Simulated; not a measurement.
# BP (F-43m): Co_B, q = −2, part 2 of 2

How does the lattice of BP (F-43m) respond to Co_B at charge −2, and which states lie at the filling edge? The model is a cell of 54 host atoms with 1 B taken out and 1 Co put in.

Plane-wave PAW DFT, r2SCAN; relaxation and single points of a defect supercell at fixed charge in a uniform background.

So far: The structure; Relaxing the atoms, r2SCAN.

**3. Levels and charges at this geometry**

Level of this step: plane-wave PAW DFT, r2SCAN; single point of a charged defect supercell on the structure relaxed with r2SCAN; PAW set soft_1.

This run also reports how far each state near the gap is spread.

qm2.point/input.yaml reads:

```yaml
crystal:
  checkpoint: "../qm2.relax.run"
  host: checkpoint
total_charge: -2
basis:
  ecutwfc: 500
  xc_grid: 2
hamiltonian:
  xc: r2scan
  pseudopotentials: { kind: paw, paw: { folder: soft_1 } }
kpoints:
  mp_grid: { grid: [2, 2, 2], shift: [0.5, 0.5, 0.5] }
scf:
  occupations: { method: fixed }
  max_iter: 80
output:
  forces: true
  eigenvalues: true
  charged_corrections:
    epsilon: 9.31
    static_epsilon: 9.42
    defect_position: [0.666667, 0.333333, 0.666667]
  eigenstates: { localisation: true }
  populations: true
  band_densities: [{ bands: [v1, v1] }, { bands: [c1, c1] }]
  write_density: true
  write_potential: true
  volumetric_format: npy
  elf: true
checkpoint:
  read: "../qm2.relax.run"
  write: "../qm2.point.run"
  compress: false
  write_wavefunctions: false
  write_every: 100000
```

Command:

```console
$ dft run input.yaml --threads 4 --pin off --max-ram 7536MiB --backend cpu --events-out ev --progress --plain --runs-dir out
```

Numbers of over 12 decimals in the logs are rounded to 6 here.

The log of the run:

```text
[...]
crystal.checkpoint: the structure is that of <dir>, a `relax` run, at its step 11: its result, under r2scan at a charge of -2 e; 54 atoms read, 0 with a starting moment; crystal.structure_sha256 for this input is
[...]
Crystal: 54 atoms, lattice volume = 630.129 Å³
Basis set: ecut = 500 eV, 16049 PW (Γ), exchange–correlation on 144×144×144 points (8 copies of the dense FFT grid, shifted against one another)
Bands: 170, of which v1, the nominal top of the filled ones, is band 116 counted from 1 (115 counted from 0)
Symmetry: 1 space group operations
[...]
k-points: 4 of 8 (time reversal used)
[...]
Stability of the state it starts from, as read at its close in the unpolarized treatment: not read negative (Ritz values of 1 − χ₀K, real part plus size of imaginary part, from 0.98 to 1.4, by its mixing steps under no symmetry)
[...]
SCF iter   1: F=—  HF=-29701.682197 eV  |F-HF|=—  |Δ(HF+E_count)|=         —  Δρ=7.27e-7  dr2=3.13e-9  dr2_τ=5.69e-11  ethr=4.25e-12  ⟨swp⟩=3.0  Hψ=1613  notcnv=0
[...]
SCF iter   2: F=-29701.682197 eV  HF=-29701.682197 eV  |F-HF|=9.33e-9  |Δ(HF+E_count)|=   1.05e-9  Δρ=1.31e-6  dr2=1.10e-8  dr2_τ=6.97e-11  ethr=1.35e-12  ⟨swp⟩=9.8  Hψ=3390  notcnv=0
SCF 1 converged in 2 iterations: F = -29701.682197 eV  dr2 = 1.10e-8
[...]
SCF converged after 2 iterations
Free energy (F): -29701.682197 eV
[...]
Internal energy: -29701.682197 eV  (E = F + TS)
E sigma→0 (E₀):  -29701.682197 eV
Fermi energy:    11.130061 eV
[...]
--- Forces (eV/Å), atoms counted from 1 ---
  atom   1  B     -0.00138260     0.00087556     0.00061113
  atom   2  P      0.00198913    -0.00345627    -0.00100219
  [... 19 atoms left out ...]
  atom  22  P      0.00254689     0.01029793     0.00431369
  [... 1 atom left out ...]
  atom  24  P     -0.00142436     0.00152175     0.00210949
  atom  25  B     -0.00183475    -0.00026509     0.00154429
  [... 2 atoms left out ...]
  atom  28  P      0.00048507     0.00460663     0.00402325
  [... 6 atoms left out ...]
  atom  35  B     -0.00164756    -0.00084311    -0.00283058
  [... 1 atom left out ...]
  atom  37  B      0.00447710    -0.00013260    -0.00002681
  [... 2 atoms left out ...]
  atom  40  P      0.00503928    -0.00132293    -0.00035701
  [... 2 atoms left out ...]
  atom  43  B     -0.00035857    -0.00073601     0.00029084
  [... 3 atoms left out ...]
  atom  47  Co    -0.00351441    -0.00408333    -0.00077975
  [... 3 atoms left out ...]
  atom  51  B      0.00299727    -0.00147535     0.00009998
  [... 3 atoms left out ...]
  max |Σ_I F_I| component: 4.12e-3 eV/Å
--- Charged-cell corrections in eV (Makov–Payne, q = -2.000 e, ε = 9.310 of the electrons, 9.420 with the ions) ---
[...]
E_corr1          = +1.042146  (monopole, q²α_M/2εL)
  F Makov-Payne    = n/a  (the rows are of the electrons' constant alone; dft place-levels tells what screens the charge)
[...]
--- Band table (eV) ---
[...]
[... further k-points left out ...]
--- Löwdin populations: 54 sites ---
  site symbol       q [e]
     0      B      3.6541
     1      P      4.3177
  [... 19 atoms left out ...]
    21      P      4.7135
  [... 1 atom left out ...]
    23      P      4.5340
    24      B      3.6822
  [... 2 atoms left out ...]
    27      P      4.5335
  [... 6 atoms left out ...]
    34      B      3.6822
  [... 1 atom left out ...]
    36      B      3.6717
  [... 2 atoms left out ...]
    39      P      4.6213
  [... 2 atoms left out ...]
    42      B      3.6924
  [... 3 atoms left out ...]
    46     Co     16.6242
  [... 3 atoms left out ...]
    50      B      3.6717
  [... 3 atoms left out ...]
  spilling = 0.009623 (of n_electrons = 232.000000)
--- Band densities, each state counted as filled ---
  window                                       electrons  max residual (eV)  cut levels
  bands: [v1, v1]                               2.000000             2.9e-9           0
  bands: [c1, c1]                               2.000000             9.2e-5           0
```

Elapsed: 30 s, on 4 threads of Arm Neoverse V1, shared host; peak memory 2.7 GiB.

From eigenstates.tsv, first k-point; energies on the run's zero. The participation number counts the atoms that a state is spread over, of 54; bands count from 0.

| spin | band | energy (eV) | occupation | participation | largest share on | share |
| --- | --- | --- | --- | --- | --- | --- |
| both | 110 | 8.812 | 2.00 | 7.1 | Co47 | 0.36 |
| both | 111 | 8.896 | 2.00 | 24.1 | Co47 | 0.16 |
| both | 112 | 8.991 | 2.00 | 7.1 | Co47 | 0.36 |
| both | 113 | 8.998 | 2.00 | 3.0 | Co47 | 0.57 |
| both | 114 | 10.427 | 2.00 | 5.9 | Co47 | 0.38 |
| both | 115 | 11.130 | 2.00 | 9.9 | Co47 | 0.28 |
| both | 116 | 11.251 | 0.00 | 49.8 | Co47 | 0.04 |
| both | 117 | 11.269 | 0.00 | 49.8 | Co47 | 0.03 |
| both | 118 | 11.349 | 0.00 | 26.5 | Co47 | 0.14 |
| both | 119 | 11.350 | 0.00 | 10.0 | Co47 | 0.28 |
| both | 120 | 11.540 | 0.00 | 46.7 | P42 | 0.03 |

Valence electrons by atom (Löwdin), nearest atoms first, with the excess over far atoms of the same element, which can also hold differences between inequivalent host sites (the log counts sites from 0):

| atom | distance from the centre (Å) | electrons | excess |
| --- | --- | --- | --- |
| Co47 | 0.15 | 16.624 | - |
| P24 | 1.96 | 4.534 | 0.213 |
| P28 | 1.97 | 4.533 | 0.213 |
| P40 | 2.08 | 4.621 | 0.300 |
| P22 | 2.15 | 4.714 | 0.393 |
| B37 | 3.18 | 3.672 | 0.017 |
| B51 | 3.19 | 3.672 | 0.017 |
| B25 | 3.20 | 3.682 | 0.027 |

Smooth density of the highest filled band in the ac plane at fractional y = 0.333, through the centre, with atoms of B and Co within 0.45 Å of it.

Ten steps, logarithmic in the rise over the least value, from '0' (0.0 Å⁻³) to '9' (1.3 Å⁻³), each cell a mean:
```
000000000011101122100000000
000000000001000011100000000
000000000000001110000000000
000000000000001222100000000
000000000000001112211000000
000000000000011212332100000
110000000000012345554210000
111000010010112368975321011
211110111111112258985321112
210111111011012214663122112
110000000000001222233111101
000000000000000122222211000
000000000000000011111110000
000000000000000100000000000
000000000000000001000000000
000000000000000000000000000
000000000000000111000000000
000000000000001111100000000
000000000000000111000000000
000000000000000011000000000
000000000000000011000000000
000000000000000011100000000
000000011000001111110000000
000000000000001121110000000
```
Columns run along a (9.6 Å), rows up along c (9.6 Å). Atoms in or near the plane, at fractional coordinates: B at (0.00, 0.00), B at (0.00, 0.33), B at (0.00, 0.67), B at (0.33, 0.00), B at (0.33, 0.33), B at (0.33, 0.67), B at (0.66, 0.00), B at (0.66, 0.33), Co at (0.67, 0.66).

Smooth density of the lowest empty band in the ac plane at fractional y = 0.333, through the centre, with atoms of B and Co within 0.45 Å of it.

Ten steps, logarithmic in the rise over the least value, from '0' (0.00 × 1e-1 Å⁻³) to '9' (9.20 × 1e-1 Å⁻³), each cell a mean:
```
000000000111110000000000000
000000000011111000000000000
000000000000012221000000000
000000000000012222100000000
000000000000012221100000000
000000000000012222100000000
000000000000012346510000000
000000000010002469962000000
000000000121001247985001100
000000000011100113774111100
000000000001000012454322100
000000000000000001233322101
100000000000001100112211001
110000000000001110001100011
110000000000000111000000011
100000000000000011000000001
011100000000000000000000000
011111000000000000000000000
000111100000000010000000000
000001110000000110000000000
000000111000000010000000000
000000111000000000000000000
000000011100000000000000000
000000001011100000000000000
```
Columns run along a (9.6 Å), rows up along c (9.6 Å). Atoms in or near the plane, at fractional coordinates: B at (0.00, 0.00), B at (0.00, 0.33), B at (0.00, 0.67), B at (0.33, 0.00), B at (0.33, 0.33), B at (0.33, 0.67), B at (0.66, 0.00), B at (0.66, 0.33), Co at (0.67, 0.66).

Electrostatic potential energy in the ac plane at fractional y = 0.333, through the centre, with atoms of B and Co within 0.45 Å of it. With pseudopotentials it is smooth inside the atoms' cores, unlike the true potential.

Ten even steps from '0' (-32 eV) to '9' (12 eV), each cell a mean:
```
016876772006876772016876772
557753367547752367557853367
888862137889862137889862137
999986347899986347999986347
999998778999999878999998778
899999877899999866899999877
379999732489999710269999851
027999830038999710016999850
005876762017888830002887773
546753467547765673002774467
888862147888853368656884236
899986447999975468999997546
899998778999998778999999877
899999877899999877899999877
379999841379999842479999841
027999840027999830038989840
005877772006877762016876773
546763467547753467447853367
888862147888862147888862147
999986347899986347999986447
999998778999998778999998778
899999877899999877899999877
379999841379999831379999841
027999840027999830027999840
```
Columns run along a (9.6 Å; values clipped at the 3rd and 97th percentile), rows up along c (9.6 Å). Atoms in or near the plane, at fractional coordinates: B at (0.00, 0.00), B at (0.00, 0.33), B at (0.00, 0.67), B at (0.33, 0.00), B at (0.33, 0.33), B at (0.33, 0.67), B at (0.66, 0.00), B at (0.66, 0.33), Co at (0.67, 0.66).

From the caveats of place-levels on the r2SCAN run of this state at a 2×2×2 shifted mesh, each cut to its opening words:

- charge −2: it parts from the run that its charge is read beside by 2 carriers, of which the mean alone is read, by its potential at epsilon 9.31, taken for that of held [...]
- charge −2: its alignment with the host at atomic sites is doubtful: the mean over the far sites moves by +0.1963 eV from their farther parts to their nearer, more than [...]
- charge −2: filled levels lie above empty ones at the fixed electron count

**4. What came out**

* charge: −2
* total moment: none, the run has no spin polarisation
* energy over the lowest state of this charge, uncorrected: 0.24 eV
* energy gained in the first finished relaxation of this state as set up: 1.84 eV, from the randomly displaced start
* largest displacement from the ideal sites: 0.19 Å
* neighbours of Co47: P 2.03, P 2.04, P 2.05, P 2.05, B 3.13, B 3.13, B 3.14, B 3.14 Å
* move of Co47 off its site: 0.15 Å
* states at the filling edge: highest filled above lowest empty

In words: At charge −2 the cell relaxes by 1.84 eV from its start (a figure that depends in part on that start) in its first finished relaxation; after the last one (r2SCAN) atoms stand up to 0.19 Å from the ideal sites. place-levels (r2SCAN) holds charge −2 at 2 μB (lowest) and 0 μB (0.26 eV over the lowest), and puts (−1/−2) at 1.41 eV (with band filling) above the valence top, with a gap of 1.41 eV. Another run of this charge, with another spin or start, lies 0.24 eV lower under r2SCAN at a 2×2×2 shifted mesh, so this is not the ground state. The energy fell by 1.845 eV from the randomly displaced start; against the sites as typed, P22 ends farthest off, by 0.19 Å, once the mean shift is taken out. Under r2SCAN at a 2×2×2 shifted mesh, the highest filled level lies above the lowest empty one, over k-points or spin channels, which fixed occupations don't describe. Limits: r2SCAN makes the gap too small and tends to spread out bound carriers.

[Logs are printed without paths, hosts, clocks, repeated set-up lines and the standing remarks that a program may print on its own settings, such as how far it seeks lower states.]

[Hosts, paths, dates, database ids (printed as entryN), source tags and the programs' standing remarks are cut or masked in the printed files.]

[A defect's name tells the site on which it was built; relaxed atoms can leave that site.]

[For some hosts the program warned that the k-mesh of the response run may be too coarse for force constants and the static dielectric constant; such warnings are not shown here.]
